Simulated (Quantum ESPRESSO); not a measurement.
# Monolayer T-MgI2: surface electronic structure, part 5 of 6

How far below the vacuum do the levels of monolayer T-MgI2 lie, and where along the normal do they sit?

Quantum ESPRESSO 7.5; DFT, PBEsol, plane waves, ultrasoft GBRV pseudopotentials, scalar-relativistic (the session's first sound run).

So far: Set-up; Projected DOS and spectra; Relaxing the atoms; Self-consistent run; Planar potential and vacuum level; Bands by layer.

## Step 6: Bands by layer (continued)

Peaks of A(k,E) at the labelled points: for each region the eleven nearest the zero at most, each over 6 % of that point's highest, and the highest may be left out; weight and spread sum the levels within three half widths or 0.3 eV, so near peaks share levels. Peaks of the spectral function, the first 40 of 51 rows:

```
point  weight on  E (eV)  A (1/eV)  weight near the peak  rms spread of levels (eV)
    K      total   -3.19     1.907                     1                          0
    K      total   -2.51     3.542                     3                      0.254
    K      total   -1.99     2.114                     3                      0.254
    K      total   -0.77     3.282                     2                          0
    K      total    4.51     1.633                     1                          0
    K      total    6.47     3.197                     2                          0
    K        top   -3.19     0.532                 0.273                          0
    K        top   -2.51     1.058                 0.961                      0.263
    K        top   -1.99     0.746                 0.961                      0.263
    K        top   -0.77     1.053                 0.641                          0
    K        top    4.51     0.411                 0.251                          0
    K        top    6.47      0.86                 0.538                          0
    K     middle   -3.19     0.259                 0.138                          0
    K     middle   -2.51     0.482                 0.307                      0.132
    K     middle   -0.77     0.331                 0.202                          0
    K     middle    4.51     0.496                 0.306                          0
    K     middle    6.47     0.836                 0.523                          0
    Γ      total   -3.05     1.637                     1                          0
    Γ      total   -0.27     4.609                     5                      0.244
    Γ      total   -0.05     4.435                     4                      0.148
    Γ      total    4.07     1.781                     1                          0
    Γ      total    4.81     1.871                     1                          0
    Γ      total    5.97     2.717                     2                       0.12
    Γ        top   -3.05      0.42                 0.255                          0
    Γ        top   -0.27     1.521                 1.645                      0.239
    Γ        top   -0.05     1.508                 1.353                      0.148
    Γ        top    4.07     0.469                 0.265                          0
    Γ        top    4.81      0.49                 0.266                          0
    Γ        top    6.01     0.698                 0.476                      0.113
    Γ     middle   -3.05     0.475                 0.296                          0
    Γ     middle   -0.29     0.349                 0.374                      0.251
    Γ     middle    4.07     0.257                 0.147                          0
    Γ     middle    4.81     0.232                 0.125                          0
    M      total   -3.59     1.778                     1                          0
    M      total   -2.97     1.807                     1                          0
    M      total   -1.29      2.95                     3                      0.287
    M      total   -0.67      2.61                     3                      0.313
    M      total    3.63     1.648                     1                          0
    M      total    5.51     2.656                     2                      0.097
    M        top   -3.59     0.507                 0.281                          0
```

States with weight above 0.08 nearest the zero at K of the zone, within the window kept, -3.6 to 6.6 eV (levels that the program groups as degenerate share a row):

```
E (eV)  weight, total  weight, top  weight, middle
 -3.20           1.00         0.27            0.14
 -2.52           2.00         0.59            0.29
 -1.98           1.00         0.37            0.02
 -0.77           2.00         0.64            0.20
  4.51           1.00         0.25            0.31
  6.48           2.00         0.54            0.52
```

States with weight above 0.08 nearest the zero at Γ of the zone, within the window kept, -3.6 to 6.6 eV (levels that the program groups as degenerate share a row):

```
E (eV)  weight, total  weight, top  weight, middle
 -3.05           1.00         0.26            0.30
 -0.66           1.00         0.29            0.11
 -0.30           2.00         0.66            0.16
  0.00           2.00         0.70            0.10
  4.07           1.00         0.27            0.15
  4.82           1.00         0.27            0.12
  5.78           1.00         0.15            0.02
  6.02           1.00         0.32            0.03
```

States with weight above 0.08 nearest the zero at M of the zone, within the window kept, -3.6 to 6.6 eV (levels that the program groups as degenerate share a row):

```
E (eV)  weight, total  weight, top  weight, middle
 -3.59           1.00         0.28            0.14
 -2.96           1.00         0.32            0.11
 -1.39           1.00         0.30            0.14
 -1.21           1.00         0.32            0.10
 -0.71           1.00         0.30            0.12
 -0.46           1.00         0.38            0.02
  3.64           1.00         0.23            0.24
  5.42           1.00         0.30            0.11
  5.61           1.00         0.28            0.20
```

## Step 7: With spin–orbit coupling: self-consistent run

This step: DFT, PBEsol, plane waves, norm-conserving PseudoDojo pseudopotentials, with spin-orbit coupling (Quantum ESPRESSO 7.5).

Spin–orbit coupling splits and shifts levels of heavy atoms, so the bands are solved again with spinors.

File scf.in:

```
&control
  calculation = 'scf'
  prefix = 'pes'
  outdir = './tmp'
  pseudo_dir = './pp'
  tprnfor = .true.
/
&system
  ibrav = 0
  nat = 3
  ntyp = 2
  ecutwfc = 84.0
  ecutrho = 336.0
  occupations = 'smearing'
  nbnd = 40
  smearing = 'fd'
  degauss = 0.00147
  noncolin = .true.
  lspinorb = .true.
/
&electrons
  conv_thr = 1.8e-08
  mixing_beta = 0.3
  electron_maxstep = 120
  mixing_mode = 'local-TF'
/
ATOMIC_SPECIES
I 126.9045 I.upf
Mg 24.3050 Mg.upf
CELL_PARAMETERS angstrom
 4.139999900 0.000000000 0.000000000
 -2.069999950 3.585343410 0.000000000
 0.000000000 0.000000000 18.439998380
ATOMIC_POSITIONS crystal
I 0.333333330 0.666666670 0.589731250
Mg 0.000000000 0.000000000 0.500000000
I 0.666666670 0.333333330 0.410268750
K_POINTS automatic
6 6 1 0 0 0
```

Run with:

```
OMP_NUM_THREADS=1 mpirun -n 4 pw.x -nk 4 -in scf.in > scf.out
```

The log of the run:

```text
[banner, memory and clock lines left out]
Program PWSCF v.7.5 starts

          URL

     Message from routine setup:
     using ibrav=0 with symmetry is DISCOURAGED, use correct ibrav instead

     G-vector sticks info

     bravais-lattice index     =            0
     lattice parameter (alat)  =       7.8235  a.u.
     unit-cell volume          =    1847.0922 (a.u.)^3
     number of atoms/cell      =            3
     number of atomic types    =            2
     number of electrons       =        24.00
     number of Kohn-Sham states=           40
     kinetic-energy cutoff     =      84.0000  Ry
     charge density cutoff     =     336.0000  Ry
     scf convergence threshold =      1.8E-08
     mixing beta               =       0.3000
     number of iterations used =            8  local-TF  mixing
     Exchange-correlation= PBESOL
                           (   1   4  10   8   0   0   0)
     Non magnetic calculation with spin-orbit

     celldm(1)=   7.823466  celldm(2)=   0.000000  celldm(3)=   0.000000
     celldm(4)=   0.000000  celldm(5)=   0.000000  celldm(6)=   0.000000

     crystal axes: (cart. coord. in units of alat)
               a(1) = (   1.000000   0.000000   0.000000 )
               a(2) = (  -0.500000   0.866025   0.000000 )
               a(3) = (   0.000000   0.000000   4.454106 )

     reciprocal axes: (cart. coord. in units 2 pi/alat)
               b(1) = (  1.000000  0.577351 -0.000000 )
               b(2) = (  0.000000  1.154701  0.000000 )
               b(3) = (  0.000000 -0.000000  0.224512 )

     PseudoPot. # 1 for I  read from file:
     ./pp/I.upf
     Pseudo is Norm-conserving + core correction, Zval =  7.0
     Generated using ONCVPSP code by D. R. Hamann
     Using radial grid of 1210 points, 10 beta functions with:
                l(1) =   0
                l(2) =   0
                l(3) =   1
                l(4) =   1
                l(5) =   1
                l(6) =   1
                l(7) =   2
                l(8) =   2
                l(9) =   2
               l(10) =   2

     PseudoPot. # 2 for Mg read from file:
     ./pp/Mg.upf
     Pseudo is Norm-conserving, Zval = 10.0
     Generated using ONCVPSP code by D. R. Hamann
     Using radial grid of 1510 points,  6 beta functions with:
                l(1) =   0
                l(2) =   0
                l(3) =   1
                l(4) =   1
                l(5) =   1
                l(6) =   1

     atomic species   valence    mass     pseudopotential
     I                 7.00   126.90450     I ( 1.00)
     Mg               10.00    24.30500     Mg( 1.00)

     12 Sym. Ops., with inversion, found

   Cartesian axes

     site n.     atom                  positions (alat units)
         1        I      tau(   1) = (  -0.0000000   0.5773500   2.6267255  )
         2        Mg     tau(   2) = (   0.0000000   0.0000000   2.2270530  )
         3        I      tau(   3) = (   0.5000000   0.2886750   1.8273805  )

     number of k points=     7  Fermi-Dirac smearing, width (Ry)=  0.0015
                       cart. coord. in units 2pi/alat
        k(    1) = (   0.0000000   0.0000000   0.0000000), wk =   0.0277778
        k(    2) = (   0.0000000   0.1924502   0.0000000), wk =   0.1666667
        k(    3) = (   0.0000000   0.3849004   0.0000000), wk =   0.1666667
        k(    4) = (   0.0000000  -0.5773505   0.0000000), wk =   0.0833333
        k(    5) = (   0.1666667   0.2886753   0.0000000), wk =   0.1666667
        k(    6) = (   0.1666667   0.4811254   0.0000000), wk =   0.3333333
        k(    7) = (   0.3333333   0.5773505   0.0000000), wk =   0.0555556

     Dense  grid:   192251 G-vectors     FFT dimensions: (  45,  45, 216)

     Initial potential from superposition of free atoms

     starting charge      23.9991, renormalised to      24.0000

     negative rho (up, down):  2.120E-05 0.000E+00
     Starting wfcs are   26 randomized atomic wfcs +   14 random wfcs

     per-process dynamical memory:   280.9 Mb

     Self-consistent Calculation

     iteration #  1     ecut=    84.00 Ry     beta= 0.30
     Davidson diagonalization with overlap
     ethr =  1.00E-02,  avg # of iterations =  8.7

     Threshold (ethr) on eigenvalues was too large:
     Diagonalizing with lowered threshold

     Davidson diagonalization with overlap
     ethr =  1.38E-04,  avg # of iterations =  7.0

     total energy              =    -170.68342253 Ry
     estimated scf accuracy    <       0.03297440 Ry

     iteration #  2     ecut=    84.00 Ry     beta= 0.30
     Davidson diagonalization with overlap
     ethr =  1.37E-04,  avg # of iterations =  1.0

     total energy              =    -170.67452944 Ry
     estimated scf accuracy    <       0.02172261 Ry

     iteration #  3     ecut=    84.00 Ry     beta= 0.30
     Davidson diagonalization with overlap
     ethr =  9.05E-05,  avg # of iterations =  2.4

     total energy              =    -170.67635488 Ry
     estimated scf accuracy    <       0.00119079 Ry

     iteration #  4     ecut=    84.00 Ry     beta= 0.30
     Davidson diagonalization with overlap
     ethr =  4.96E-06,  avg # of iterations =  7.6

     total energy              =    -170.67645899 Ry
     estimated scf accuracy    <       0.00011205 Ry

     iteration #  5     ecut=    84.00 Ry     beta= 0.30
     Davidson diagonalization with overlap
     ethr =  4.67E-07,  avg # of iterations =  2.0

     total energy              =    -170.67648440 Ry
     estimated scf accuracy    <       0.00001420 Ry

     iteration #  6     ecut=    84.00 Ry     beta= 0.30
     Davidson diagonalization with overlap
     ethr =  5.92E-08,  avg # of iterations =  4.7

     total energy              =    -170.67648672 Ry
     estimated scf accuracy    <       0.00000149 Ry

     iteration #  7     ecut=    84.00 Ry     beta= 0.30
     Davidson diagonalization with overlap
     ethr =  6.20E-09,  avg # of iterations =  1.0

     total energy              =    -170.67649172 Ry
     estimated scf accuracy    <       0.00000108 Ry

     iteration #  8     ecut=    84.00 Ry     beta= 0.30
     Davidson diagonalization with overlap
     ethr =  4.51E-09,  avg # of iterations =  5.1

     total energy              =    -170.67649236 Ry
     estimated scf accuracy    <       0.00000026 Ry

     iteration #  9     ecut=    84.00 Ry     beta= 0.30
     Davidson diagonalization with overlap
     ethr =  1.10E-09,  avg # of iterations =  2.0

     negative rho (up, down):  4.979E-05 0.000E+00

     total energy              =    -170.67649291 Ry
     estimated scf accuracy    <       0.00000015 Ry

     iteration # 10     ecut=    84.00 Ry     beta= 0.30
     Davidson diagonalization with overlap
     ethr =  6.19E-10,  avg # of iterations =  2.0

     negative rho (up, down):  4.187E-05 0.000E+00

     total energy              =    -170.67649286 Ry
     estimated scf accuracy    <       0.00000003 Ry

     iteration # 11     ecut=    84.00 Ry     beta= 0.30
     Davidson diagonalization with overlap
     ethr =  1.12E-10,  avg # of iterations =  1.4

     End of self-consistent calculation

          k = 0.0000 0.0000 0.0000 ( 24113 PWs)   bands (ev):

   -77.5931 -77.5931 -44.7236 -44.7236 -44.4355 -44.4355 -44.4355 -44.4355
   -14.7801 -14.7801 -14.2181 -14.2181  -5.9659  -5.9659  -3.9054  -3.9054
    -3.4808  -3.4808  -2.8610  -2.8610  -2.7821  -2.7821  -2.4742  -2.4742
     1.2518   1.2518   1.9915   1.9915   3.2076   3.2076   3.3263   3.3263
     3.8842   3.8842   3.9050   3.9050   4.1675   4.1675   5.2738   5.2840

          k = 0.0000 0.1925 0.0000 ( 24074 PWs)   bands (ev):

   -77.5931 -77.5931 -44.7236 -44.7236 -44.4357 -44.4357 -44.4355 -44.4355
   -14.6402 -14.6402 -14.1347 -14.1347  -5.8695  -5.8695  -4.4254  -4.4254
    -3.9153  -3.9153  -3.3794  -3.3794  -3.1577  -3.1577  -2.7442  -2.7442
     1.9272   1.9272   2.6174   2.6174   3.3157   3.3157   3.3748   3.3749
     3.9172   3.9173   4.3640   4.3640   4.4022   4.4022   4.9025   4.9026

          k = 0.0000 0.3849 0.0000 ( 24004 PWs)   bands (ev):

   -77.5931 -77.5931 -44.7238 -44.7238 -44.4361 -44.4361 -44.4355 -44.4355
   -14.3110 -14.3110 -13.9760 -13.9760  -6.0576  -6.0576  -5.5285  -5.5285
    -4.4474  -4.4474  -3.8186  -3.8186  -3.5314  -3.5314  -2.9503  -2.9503
     1.2542   1.2542   2.6163   2.6163   3.1632   3.1632   4.1346   4.1346
     4.2748   4.2748   4.7072   4.7072   5.0766   5.0766   5.4240   5.4241

          k = 0.0000-0.5774 0.0000 ( 23988 PWs)   bands (ev):

   -77.5931 -77.5931 -44.7239 -44.7239 -44.4363 -44.4363 -44.4355 -44.4355
[...]
k = 0.1667 0.2887 0.0000 ( 24031 PWs)   bands (ev):

[...]
k = 0.1667 0.4811 0.0000 ( 23978 PWs)   bands (ev):

[...]
-4.7183  -4.7183  -4.2926  -4.2926  -3.7440  -3.7440  -3.2495  -3.2495
     1.5192   1.5192   3.2251   3.2251   3.5905   3.5905   3.8698   3.8698
     4.4006   4.4006   5.1777   5.1777   5.7990   5.7990   6.0064   6.0065

          k = 0.3333 0.5774 0.0000 ( 23988 PWs)   bands (ev):

   -77.5931 -77.5931 -44.7240 -44.7240 -44.4363 -44.4363 -44.4356 -44.4356
   -13.9414 -13.9414 -13.9414 -13.9414  -6.1457  -6.1457  -5.6425  -5.6425
    -5.2129  -5.2129  -4.7946  -4.7946  -3.6327  -3.6327  -3.4789  -3.4789
     1.6730   1.6730   3.6251   3.6251   3.6721   3.6721   5.1238   5.1238
     5.3442   5.3442   5.4932   5.4932   5.6323   5.6324   5.8321   5.8321

     the Fermi energy is    -1.5588 ev

!    total energy              =    -170.67649267 Ry
     estimated scf accuracy    <          8.2E-09 Ry
     smearing contrib. (-TS)   =       0.00000000 Ry
     internal energy E=F+TS    =    -170.67649267 Ry

     The total energy is F=E-TS. E is the sum of the following terms:
     one-electron contribution =    -533.35987472 Ry
     hartree contribution      =     263.73313291 Ry
     xc contribution           =     -31.48118077 Ry
     ewald contribution        =     130.43142991 Ry

     convergence has been achieved in  11 iterations

     Forces acting on atoms (cartesian axes, Ry/au):

     atom    1 type  1   force =     0.00000000   -0.00000000    0.00285220
     atom    2 type  2   force =     0.00000000    0.00000000    0.00000000
     atom    3 type  1   force =     0.00000000    0.00000000   -0.00285220

     Total force =     0.004034     Total SCF correction =     0.000151

     XML data file, charge density, pseudopotentials, collected wavefunctions

                                        0.00s GPU  (     106 calls)
```

Wall time 87 s (4 MPI ranks of Arm Neoverse V2, shared host); 5.8 min of CPU time.

This step gave:

| Item | Value |
| --- | --- |
| free energy | -2322.1720 eV |
| Fermi energy | -1.559 eV |
| gap on the k-mesh | 3.285 eV |

## Step 8: With spin–orbit coupling: planar potential

pp.x writes the bare plus Hartree potential and average.x takes its planar mean, whose flat part in the vacuum is the vacuum level.

File pp.in:

```
&inputpp
  prefix = 'pes'
  outdir = './tmp'
  filplot = 'v.dat'
  plot_num = 11
/
```

File average.in:

```
1
v.dat
1.0
400
3
3.779
```

Run with:

```
OMP_NUM_THREADS=1 pp.x -in pp.in > pp.out
OMP_NUM_THREADS=1 average.x < average.in > average.out
```

The log of the run:

```text
[banner, memory and clock lines left out]
Program POST-PROC v.7.5 starts

          URL

     ./tmp/pes.save/

     IMPORTANT: XC functional enforced from input :
     Exchange-correlation= PBESOL
                           (   1   4  10   8   0   0   0)
     Any further DFT definition will be discarded
     Please, verify this is what you really want

     G-vector sticks info

     Calling punch_plot, plot_num =  11
     Writing data to file  v.dat
     Message from routine chdens:
     namelist plot not found or invalid, exiting
```

Wall time 1.6 s (1 MPI rank).

This step gave:

* ionisation potential, upper face: 6.046 eV
* upper vacuum level less the lowest empty level (Kohn–Sham affinity): 2.761 eV
* ionisation potential, lower face: 6.046 eV

From the valence-band maximum. The planar mean, electrostatic potential by z:

z (Å), planar mean, electrostatic potential (eV) and a bar from the least value:
```
      0.0       6.05 ##############################
      0.5       6.05 ##############################
      1.0       6.05 ##############################
      1.5       6.05 ##############################
      2.0       6.05 ##############################
      2.5       6.05 ##############################
      3.0       6.05 ##############################
      3.5       6.05 ##############################
      4.0       6.04 ##############################
      4.5       6.04 ##############################
      5.0       6.02 ##############################
      5.5       5.93 ##############################
      6.0       5.54 #############################
      6.5       3.80 #########################
      7.0      -2.21 #############
      7.5      -8.56 
      8.0      -5.57 ######
      8.5      -0.99 ################
      9.0      -3.74 ##########
      9.5      -3.15 ###########
     10.0      -1.16 ###############
     10.5      -6.31 #####
     11.0      -8.23 #
     11.5      -1.23 ###############
     12.0       4.15 ##########################
     12.5       5.62 #############################
     13.0       5.95 ##############################
     13.5       6.03 ##############################
     14.0       6.04 ##############################
     14.5       6.04 ##############################
     15.0       6.05 ##############################
     15.5       6.05 ##############################
     16.0       6.05 ##############################
     16.5       6.05 ##############################
     17.0       6.05 ##############################
     17.5       6.05 ##############################
     18.0       6.05 ##############################
```

(Part 5 of 6 ends here.)

[Logs are printed without paths, hosts, clocks, repeated set-up lines and the standing remarks that a program may print on its own settings, such as how far it seeks lower states.]

[Hosts, paths, dates, database ids (printed as entryN), source tags and the programs' standing remarks are cut or masked in the printed files.]

[Maps of the electrostatic potential energy from the unnamed code leave out the sawtooth potential of an applied field or a dipole correction, so their vacuum need not be flat; work functions include it.]
